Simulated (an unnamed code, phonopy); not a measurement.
# GaSb (F-43m): phonons against volume, part 3 of 3

Wanted: mode Grüneisen parameters of GaSb and a free-energy fit over volumes.

unnamed code; DFT PBE, scalar-relativistic, plane waves, PAW.

So far. Step 8 (A cell at another volume, V/V0 0.985): The run ends at a pressure of 0.70 GPa. Step 9 (Lattice dynamics at this volume, V/V0 0.985): No mode is imaginary beyond numerical noise at the solved wavevectors. The highest zone-centre mode (no LO–TO term) moved by +1.9 % for a volume change of -1.5 %.

The database entry behind the starting cell differs from later determinations by our own check (about 0.4 % long), so it need not match the best structure at ambient conditions.

## (10) Single point at a scaled cell, V/V0 1.03

Symmetry fixes every atom, so a single point at the scaled cell gives the energy and pressure of this member.

The cell differs from the one that the last finished run ended in (a 4.372 → 4.437 Å, b 4.372 → 4.437 Å, c 4.372 → 4.437 Å).

Input file input.yaml:

```yaml
crystal:
  lattice:
    - [0.0, 3.1376842234, 3.1376842234]
    - [3.1376842234, 0.0, 3.1376842234]
    - [3.1376842234, 3.1376842234, 0.0]
  atoms:
    - { symbol: Ga, position: [0.0, 0.0, 0.0] }
    - { symbol: Sb, position: [0.25, 0.25, 0.25] }
kpoints:
  mp_grid: { grid: [12, 12, 12] }
hamiltonian:
  xc: pbe
scf:
  occupations: { method: methfessel_paxton, width: 0.2 }
output:
  forces: true
  stress: true
  eigenvalues: true
```

Run with:

```bash
$ dft run input.yaml --threads 4 --pin off --max-ram 8192MiB --backend cpu --events-out ev --progress --plain --runs-dir out
```

Numbers of over 12 decimals in the logs are rounded to 6 here.

What it wrote:

```text
[...]
Crystal: 2 atoms, lattice volume = 61.781 Å³
Basis set: ecut = 420 eV, 1243 PW (Γ), exchange–correlation on 60×60×60 points (8 copies of the dense FFT grid, shifted against one another)
Bands: 18, of which v1, the nominal top of the filled ones, is band 14 counted from 1 (13 counted from 0)
Symmetry: 24 space group operations
[...]
k-points: 72 of 1728 (time reversal used)
[...]
--- Band table (eV; the first three rows and the last of 72) ---
  k-point 0: bands = [... 10 lower, -4.2180, 6.2663, 6.7558, 6.7558, 6.7558, 9.5582, 9.5582, 9.5582]
  k-point 1: bands = [... 10 lower, -4.1531, 5.2917, 6.6487, 6.6487, 7.3683, 9.7095, 9.7095, 9.7555]
  k-point 2: bands = [... 10 lower, -3.9625, 4.0410, 6.4022, 6.4022, 7.5443, 10.0498, 10.0498, 10.5093]
  k-point 71: bands = [... 10 lower, -2.0338, 0.3975, 3.7502, 3.9610, 10.1607, 10.9921, 11.0573, 11.5315]
[key lines of the parts left out:]
SCF converged after 6 iterations
Free energy (F): -10267.832635 eV
Fermi energy:    6.805846 eV
P = ⅓ Tr σ = -1.2384 GPa (-12.384 kbar)
```

Elapsed: 1.6 s, on 4 threads of Arm Neoverse V2, shared host; peak memory 0.42 GiB; 5.7 s of CPU time.

The run ends at a pressure of -1.24 GPa.

## (11) Phonons, V/V0 1.03

Phonons at this volume give one point of F(V, T); meshes stay fixed along the series.

input.yaml, the sections that differ from step 10:

```yaml
output:
  eigenvalues: true
phonons:
  method: dfpt
  qmesh: [4, 4, 4]
  temperatures: { t_max: 1000, t_step: 50 }
  qpath:
    path:
      - [[0.0, 0.0, 0.0], [-0.5, -0.5, 0.0], [-0.375, -0.375, 0.25]]
      - [[-0.375, 0.0, 0.375], [0.0, 0.0, 0.0], [0.0, 0.0, 0.5], [-0.5, -0.25, 0.25], [-0.5, -0.5, 0.0]]
    npoints: 10
# crystal, kpoints, hamiltonian, scf: as in step 10
```

What it wrote:

```text
[...]
Crystal: 2 atoms, lattice volume = 61.781 Å³
Basis set: ecut = 420 eV, 1243 PW (Γ), exchange–correlation on 60×60×60 points (8 copies of the dense FFT grid, shifted against one another)
Bands: 18, of which v1, the nominal top of the filled ones, is band 14 counted from 1 (13 counted from 0)
Symmetry: 24 space group operations
k-points: 72 of 1728 (time reversal used)
[...]
k-point 71: bands = [... 10 lower, -2.0338, 0.3975, 3.7502, 3.9610, 10.1606, 10.9921, 11.0571, 11.5313]
[...]
ASR residual: 1.958e-5 → 0.000e0 eV/Å²; symmetrization residual: 1.084e-5 eV/Å²
  ASR residual per site (eV/Å²): 9.82e-6 1.96e-5
  Γ frequencies (cm⁻¹): 0.00 0.00 0.00 200.43 200.43 200.43
--- Phonons (arbitrary-q DFPT): 8 irreducible q on the 4×4×4 mesh ---
[...]
interpolated dispersion: 62 rows × 6 modes
[...]
[key lines of the parts left out:]
SCF converged after 8 iterations
Free energy (F): -10267.832635 eV
Fermi energy:    6.805832 eV
```

The job ended after 5.9 min (4 threads; peak memory 4.2 GiB).

No mode is imaginary beyond numerical noise at the solved wavevectors. The highest zone-centre mode (no LO–TO term) moved by -3.7 % for a volume change of +3.0 %.

## (12) Single point at a scaled cell, V/V0 0.97

Symmetry fixes every atom, so a single point at the scaled cell gives the energy and pressure of this member.

The cell differs from the one that the last finished run ended in (a 4.437 → 4.349 Å, b 4.437 → 4.349 Å, c 4.437 → 4.349 Å).

input.yaml, the sections that differ from step 11:

```yaml
crystal:
  lattice:
    - [0.0, 3.0755354498, 3.0755354498]
    - [3.0755354498, 0.0, 3.0755354498]
    - [3.0755354498, 3.0755354498, 0.0]
  atoms:
    - { symbol: Ga, position: [0.0, 0.0, 0.0] }
    - { symbol: Sb, position: [0.25, 0.25, 0.25] }
output:
  forces: true
  stress: true
  eigenvalues: true
# kpoints, hamiltonian, scf: as in step 11
# phonons: removed
```

What it wrote:

```text
[...]
Crystal: 2 atoms, lattice volume = 58.182 Å³
Basis set: ecut = 420 eV, 1139 PW (Γ), exchange–correlation on 60×60×60 points (8 copies of the dense FFT grid, shifted against one another)
Bands: 18, of which v1, the nominal top of the filled ones, is band 14 counted from 1 (13 counted from 0)
Symmetry: 24 space group operations
[...]
k-points: 72 of 1728 (time reversal used)
[...]
--- Band table (eV; the first three rows and the last of 72) ---
  k-point 0: bands = [... 10 lower, -3.8672, 7.4189, 7.4988, 7.4988, 7.4988, 10.2913, 10.2913, 10.2913]
  k-point 1: bands = [... 10 lower, -3.7971, 6.1646, 7.3794, 7.3794, 8.3310, 10.4566, 10.4566, 10.5347]
  k-point 2: bands = [... 10 lower, -3.5910, 4.7983, 7.1083, 7.1083, 8.4645, 10.8220, 10.8220, 11.4122]
  k-point 71: bands = [... 10 lower, -1.4432, 0.9025, 4.2314, 4.4507, 11.1278, 11.8282, 11.8805, 12.2735]
[key lines of the parts left out:]
SCF converged after 6 iterations
Free energy (F): -10267.831856 eV
Fermi energy:    7.539526 eV
P = ⅓ Tr σ = 1.4628 GPa (14.628 kbar)
```

The job ended after 1.4 s (4 threads; peak memory 0.41 GiB; 4.9 s of CPU time).

The run ends at a pressure of 1.46 GPa.

## (13) Lattice dynamics at this volume, V/V0 0.97

Phonons at this volume give one point of F(V, T); meshes stay fixed along the series.

input.yaml, the sections that differ from step 12:

```yaml
output:
  eigenvalues: true
phonons:
  method: dfpt
  qmesh: [4, 4, 4]
  temperatures: { t_max: 1000, t_step: 50 }
  qpath:
    path:
      - [[0.0, 0.0, 0.0], [-0.5, -0.5, 0.0], [-0.375, -0.375, 0.25]]
      - [[-0.375, 0.0, 0.375], [0.0, 0.0, 0.0], [0.0, 0.0, 0.5], [-0.5, -0.25, 0.25], [-0.5, -0.5, 0.0]]
    npoints: 10
# crystal, kpoints, hamiltonian, scf: as in step 12
```

What it wrote:

```text
[...]
Crystal: 2 atoms, lattice volume = 58.182 Å³
Basis set: ecut = 420 eV, 1139 PW (Γ), exchange–correlation on 60×60×60 points (8 copies of the dense FFT grid, shifted against one another)
Bands: 18, of which v1, the nominal top of the filled ones, is band 14 counted from 1 (13 counted from 0)
Symmetry: 24 space group operations
k-points: 72 of 1728 (time reversal used)
[...]
k-point 71: bands = [... 10 lower, -1.4432, 0.9024, 4.2313, 4.4506, 11.1277, 11.8279, 11.8805, 12.2734]
[...]
ASR residual: 4.064e-5 → 0.000e0 eV/Å²; symmetrization residual: 8.722e-6 eV/Å²
  ASR residual per site (eV/Å²): 4.06e-5 2.23e-5
  Γ frequencies (cm⁻¹): 0.00 0.00 0.00 216.22 216.22 216.22
--- Phonons (arbitrary-q DFPT): 8 irreducible q on the 4×4×4 mesh ---
[...]
interpolated dispersion: 62 rows × 6 modes
[...]
[key lines of the parts left out:]
SCF converged after 9 iterations
Free energy (F): -10267.831856 eV
Fermi energy:    7.539481 eV
```

It took 5.2 min on 4 threads; peak memory 4 GiB.

No mode is imaginary beyond numerical noise at the solved wavevectors. The highest zone-centre mode (no LO–TO term) moved by +3.9 % for a volume change of -3.0 %.

## (14) A cell at another volume, V/V0 1.05

Symmetry fixes every atom, so a single point at the scaled cell gives the energy and pressure of this member.

The cell differs from the one that the last finished run ended in (a 4.349 → 4.466 Å, b 4.349 → 4.466 Å, c 4.349 → 4.466 Å).

input.yaml, the sections that differ from step 13:

```yaml
crystal:
  lattice:
    - [0.0, 3.1578628116, 3.1578628116]
    - [3.1578628116, 0.0, 3.1578628116]
    - [3.1578628116, 3.1578628116, 0.0]
  atoms:
    - { symbol: Ga, position: [0.0, 0.0, 0.0] }
    - { symbol: Sb, position: [0.25, 0.25, 0.25] }
output:
  forces: true
  stress: true
  eigenvalues: true
# kpoints, hamiltonian, scf: as in step 13
# phonons: removed
```

What it wrote:

```text
[...]
Crystal: 2 atoms, lattice volume = 62.981 Å³
Basis set: ecut = 420 eV, 1243 PW (Γ), exchange–correlation on 60×60×60 points (8 copies of the dense FFT grid, shifted against one another)
Bands: 18, of which v1, the nominal top of the filled ones, is band 14 counted from 1 (13 counted from 0)
Symmetry: 24 space group operations
[...]
k-points: 72 of 1728 (time reversal used)
[...]
P = ⅓ Tr σ = -1.9476 GPa (-19.476 kbar)
--- Band table (eV; the first three rows and the last of 72) ---
  k-point 0: bands = [... 10 lower, -4.3270, 5.9119, 6.5279, 6.5279, 6.5279, 9.3320, 9.3320, 9.3320]
  k-point 1: bands = [... 10 lower, -4.2637, 5.0145, 6.4245, 6.4245, 7.0800, 9.4792, 9.4792, 9.5168]
  k-point 2: bands = [... 10 lower, -4.0780, 3.8033, 6.1854, 6.1854, 7.2628, 9.8117, 9.8117, 10.2344]
  k-point 71: bands = [... 10 lower, -2.2163, 0.2420, 3.6021, 3.8101, 9.8605, 10.7174, 10.8192, 11.3022]
[key lines of the parts left out:]
SCF converged after 6 iterations
Free energy (F): -10267.820659 eV
Fermi energy:    6.577455 eV
```

The job ended after 1.6 s (4 threads; peak memory 0.42 GiB).

The run ends at a pressure of -1.95 GPa.

## (15) Lattice dynamics at this volume, V/V0 1.05

The same q-mesh and k-mesh are kept at every volume, so that much of their error can cancel in the differences.

input.yaml, the sections that differ from step 14:

```yaml
output:
  eigenvalues: true
phonons:
  method: dfpt
  qmesh: [4, 4, 4]
  temperatures: { t_max: 1000, t_step: 50 }
  qpath:
    path:
      - [[0.0, 0.0, 0.0], [-0.5, -0.5, 0.0], [-0.375, -0.375, 0.25]]
      - [[-0.375, 0.0, 0.375], [0.0, 0.0, 0.0], [0.0, 0.0, 0.5], [-0.5, -0.25, 0.25], [-0.5, -0.5, 0.0]]
    npoints: 10
# crystal, kpoints, hamiltonian, scf: as in step 14
```

What it wrote:

```text
[...]
Crystal: 2 atoms, lattice volume = 62.981 Å³
Basis set: ecut = 420 eV, 1243 PW (Γ), exchange–correlation on 60×60×60 points (8 copies of the dense FFT grid, shifted against one another)
Bands: 18, of which v1, the nominal top of the filled ones, is band 14 counted from 1 (13 counted from 0)
Symmetry: 24 space group operations
k-points: 72 of 1728 (time reversal used)
[...]
k-point 71: bands = [... 10 lower, -2.2163, 0.2419, 3.6021, 3.8101, 9.8604, 10.7173, 10.8191, 11.3020]
[...]
ASR residual: 1.797e-5 → 0.000e0 eV/Å²; symmetrization residual: 1.193e-5 eV/Å²
  ASR residual per site (eV/Å²): 1.80e-5 1.37e-5
  Γ frequencies (cm⁻¹): 0.00 0.00 0.00 195.24 195.24 195.24
--- Phonons (arbitrary-q DFPT): 8 irreducible q on the 4×4×4 mesh ---
[...]
interpolated dispersion: 62 rows × 6 modes
[...]
[key lines of the parts left out:]
SCF converged after 8 iterations
Free energy (F): -10267.820659 eV
Fermi energy:    6.577428 eV
```

It took 5.9 min on 4 threads; peak memory 4.3 GiB.

No mode is imaginary beyond numerical noise at the solved wavevectors. The highest zone-centre mode (no LO–TO term) moved by -6.2 % for a volume change of +5.0 %.

## (16) How the modes move with volume

This step: DFT PBE, scalar-relativistic, plane waves, PAW (phonopy 4.10.0).

Numbers from this step:

| Property | Result |
| --- | --- |
| share of modes with a negative Grüneisen parameter | 0.252 |

Mean Grüneisen, by row:

| T (K) | heat-capacity-weighted mean | root mean square |
| --- | --- | --- |
| 50 | 0.199 | 0.883 |
| 100 | 0.627 | 1.103 |
| 200 | 0.773 | 1.172 |
| 300 | 0.802 | 1.185 |
| 500 | 0.816 | 1.191 |
| 800 | 0.821 | 1.194 |

Mean mode Grueneisen parameter against wavenumber:

| wavenumber (cm⁻¹) | mean mode Grueneisen parameter |
| --- | --- |
| 3.6 | - |
| 10.7 | 0.0757 |
| 17.8 | 0.103 |
| 24.9 | 0.169 |
| 32.1 | 0.107 |
| 39.2 | -0.195 |
| 46.3 | -0.575 |
| 53.4 | -0.532 |
| 60.6 | -0.381 |
| 67.7 | -0.0255 |
| 74.8 | 0.0731 |
| 81.9 | 1.22 |
| 89.1 | 1.24 |
| 96.2 | 1.2 |
| 103.3 | 1.21 |
| 110.4 | 1.19 |
| 117.6 | 1.17 |
| 124.7 | 1.18 |
| 131.8 | 1.26 |
| 138.9 | 1.15 |
| 146.1 | 1.27 |
| 153.2 | - |
| 160.3 | - |
| 167.4 | 1.31 |
| 174.6 | 1.39 |
| 181.7 | 1.42 |
| 188.8 | 1.53 |
| 196.0 | 1.57 |
| 203.1 | 1.43 |
| 210.2 | 1.18 |

Volume series, by row:

| V/V0 | V (Å³/atom) | pressure (GPa) | E - E0 (meV/atom) | gap (eV) | zero-point energy (meV/atom) | lowest on the path (cm⁻¹) | highest at Gamma without the LO-TO term (cm⁻¹) |
| --- | --- | --- | --- | --- | --- | --- | --- |
| 0.97 | 29.09 | 1.463 | 3.997 | 0 | 26.24 | 0 | 216.2 |
| 0.985 | 29.54 | 0.699 | 0.97 | 0 | 25.78 | 0 | 212.1 |
| 1 | 29.99 | -0.004 | 0 | 0 | 25.33 | 0 | 208.2 |
| 1.015 | 30.44 | -0.649 | 0.924 | 0 | 24.88 | 0 | 204.3 |
| 1.03 | 30.89 | -1.238 | 3.581 | 0 | 24.44 | 0 | 200.4 |
| 1.05 | 31.49 | -1.948 | 9.567 | 0 | 23.87 | 0 | 195.2 |

The optical frequency at Gamma without the LO-TO term, mode 4 by V/V0:

| V/V0 | optical frequency at Gamma without the LO-TO term, mode 4 (cm⁻¹) |
| --- | --- |
| 0.9700 | 216 |
| 0.9850 | 212 |
| 1.0000 | 208 |
| 1.0150 | 204 |
| 1.0300 | 200 |
| 1.0500 | 195 |

Grüneisen at points, by row:

| point | branch | frequency (cm⁻¹) | mode Grüneisen parameter |
| --- | --- | --- | --- |
| Γ | 4 | 208.1 | 1.25 |
| X | 1 | 53.2 | -1.57 |
| X | 3 | 148.6 | 1.3 |
| X | 4 | 192 | 1.75 |
| X | 6 | 195.5 | 1.08 |
| U | 1 | 59 | -0.93 |
| U | 2 | 70.5 | -0.02 |
| U | 3 | 134.4 | 1.4 |
| U | 4 | 174.9 | 1.3 |
| U | 5 | 192.4 | 1.69 |
| U | 6 | 200.1 | 1.59 |
| K | 1 | 59 | -0.93 |
| K | 2 | 70.5 | -0.02 |
| K | 3 | 134.4 | 1.4 |
| K | 4 | 174.9 | 1.3 |
| K | 5 | 192.4 | 1.69 |
| K | 6 | 200.1 | 1.59 |
| L | 1 | 43.2 | -1.29 |
| L | 3 | 145.1 | 0.96 |
| L | 4 | 187.2 | 1.36 |
| L | 5 | 202 | 1.49 |
| W | 1 | 70.9 | -0.07 |
| W | 2 | 74.9 | -0.19 |
| W | 3 | 130.2 | 1.41 |
| W | 4 | 169.9 | 1.22 |
| W | 5 | 192.9 | 1.77 |
| W | 6 | 197.1 | 1.66 |

## (17) Quasi-harmonic fit by phonopy

Numbers from this step:

| Property | Result |
| --- | --- |
| volume expansion coefficient at 300 K | 25.48 1e-6/K |
| isothermal bulk modulus at 300 K | 42.44 GPa |
| C_P at 300 K | 24.10 J/mol-atom/K |
| Grüneisen parameter at 300 K | 0.823 |

Table of energy (each curve on its own zero) by volume; values in meV/atom:

| volume (Å³/atom) | static | F at 0 K | F at 300 K | F at 900 K |
| --- | --- | --- | --- | --- |
| 29.091 | 4 | 5.15 | 6.61 | 11.4 |
| 29.541 | 0.97 | 1.66 | 2.6 | 5.59 |
| 29.991 | 0 | 0.24 | 0.62 | 1.76 |
| 30.441 | 0.92 | 0.71 | 0.5 | -0.26 |
| 30.891 | 3.58 | 2.93 | 2.09 | -0.62 |
| 31.491 | 9.57 | 8.35 | 6.62 | 1.2 |

Phonopy-qha, vinet fit of F(V) at each temperature; no electronic free energy. Qha vinet, by row:

| T (K) | fitted volume (Å³/atom) | alpha_V (1e-6/K) | B_T (GPa) | C_P (J/mol-atom/K) | Grueneisen |
| --- | --- | --- | --- | --- | --- |
| 100 | 30.11 | 14.11 | 43.95 | 17.89 | 0.6286 |
| 150 | 30.14 | 20 | 43.6 | 21.34 | 0.7444 |
| 200 | 30.17 | 22.82 | 43.22 | 22.86 | 0.7881 |
| 250 | 30.21 | 24.42 | 42.84 | 23.64 | 0.81 |
| 300 | 30.24 | 25.48 | 42.44 | 24.1 | 0.8233 |
| 350 | 30.28 | 26.26 | 42.05 | 24.39 | 0.8326 |
| 400 | 30.32 | 26.91 | 41.65 | 24.6 | 0.8399 |
| 450 | 30.36 | 27.46 | 41.25 | 24.75 | 0.846 |
| 500 | 30.41 | 27.97 | 40.84 | 24.87 | 0.8515 |
| 550 | 30.45 | 28.45 | 40.44 | 24.97 | 0.8565 |
| 600 | 30.49 | 28.92 | 40.03 | 25.06 | 0.8612 |
| 650 | 30.54 | 29.37 | 39.62 | 25.14 | 0.8657 |
| 700 | 30.58 | 29.83 | 39.21 | 25.21 | 0.8702 |
| 750 | 30.63 | 30.28 | 38.8 | 25.27 | 0.8745 |
| 800 | 30.68 | 30.73 | 38.39 | 25.34 | 0.8789 |
| 850 | 30.72 | 31.19 | 37.97 | 25.4 | 0.8832 |

The volume expansion coefficient, phonopy-qha, Vinet by temperature:

| temperature (K) | volume expansion coefficient, phonopy-qha, Vinet (1e-6/K) |
| --- | --- |
| 75 | 9.02 |
| 100 | 14.1 |
| 125 | 17.6 |
| 150 | 20 |
| 175 | 21.6 |
| 200 | 22.8 |
| 225 | 23.7 |
| 250 | 24.4 |
| 275 | 25 |
| 300 | 25.5 |
| 325 | 25.9 |
| 350 | 26.3 |
| 375 | 26.6 |
| 400 | 26.9 |
| 425 | 27.2 |
| 450 | 27.5 |
| 475 | 27.7 |
| 500 | 28.0 |
| 525 | 28.2 |
| 550 | 28.4 |
| 575 | 28.7 |
| 600 | 28.9 |
| 625 | 29.1 |
| 650 | 29.4 |
| 675 | 29.6 |
| 700 | 29.8 |
| 725 | 30.1 |
| 750 | 30.3 |
| 775 | 30.5 |
| 800 | 30.7 |
| 825 | 31.0 |
| 850 | 31.2 |
| 875 | 31.4 |

The fit gives a volume expansion of 25.5 × 10⁻⁶/K at 300 K.

## (18) Results

```
volume expansion coefficient at 300 K  : 25.48 1e-6/K
isothermal bulk modulus at 300 K       : 42.44 GPa
C_P at 300 K                           : 24.10 J/mol-atom/K
Grüneisen parameter at 300 K           : 0.823
mean mode Grüneisen parameter at 300 K : 0.802
```

Near room temperature GaSb expands by 25.5 × 10⁻⁶/K in volume by PBE, with C_P = 24.1 J/(mol K) per mole of atoms and B_T = 42.4 GPa. C_P at room temperature is 97 % of the classical 3R an atom. The fit leaves out the electrons' free energy, which adds to C_P and to the expansion of a metal at high temperature. The heat-capacity-weighted Grüneisen parameter goes from 0.199 at 50 K to 0.821 at 800 K; 25 % of the modes stiffen on expansion. Weighting γ by the density of states and each mode's heat capacity at 300 K, the lowest third of the frequency range (cuts at 70 and 140 cm⁻¹) pulls the cell inward, while the rest pushes it outward. Among the labelled points γ is largest for branch 5 at W (193 cm⁻¹, 1.8) and most negative for branch 1 at X (53.2 cm⁻¹, -1.6). The interpolation has no quadrupole term, so branches near the zone centre are less sure, since this crystal has sites that are not centres of inversion. This functional closes the gap of a crystal that is a semiconductor, so the runs use smearing; on a Γ-centred mesh partly filled states at the band edge can then soften the optical modes and make the results hang on the k-mesh, which was not tested here.

[Logs are printed without paths, hosts, clocks, repeated set-up lines and the standing remarks that a program may print on its own settings, such as how far it seeks lower states.]

[Hosts, paths, dates, database ids (printed as entryN), source tags and the programs' standing remarks are cut or masked in the printed files.]

[A step with changed settings may run another functional than the one named; its input shows which.]

[Pressures of single members of a volume series are the stress at the run's cutoff; with an incomplete basis they can lie off −dE/dV of the same runs, and they are not shown converged.]
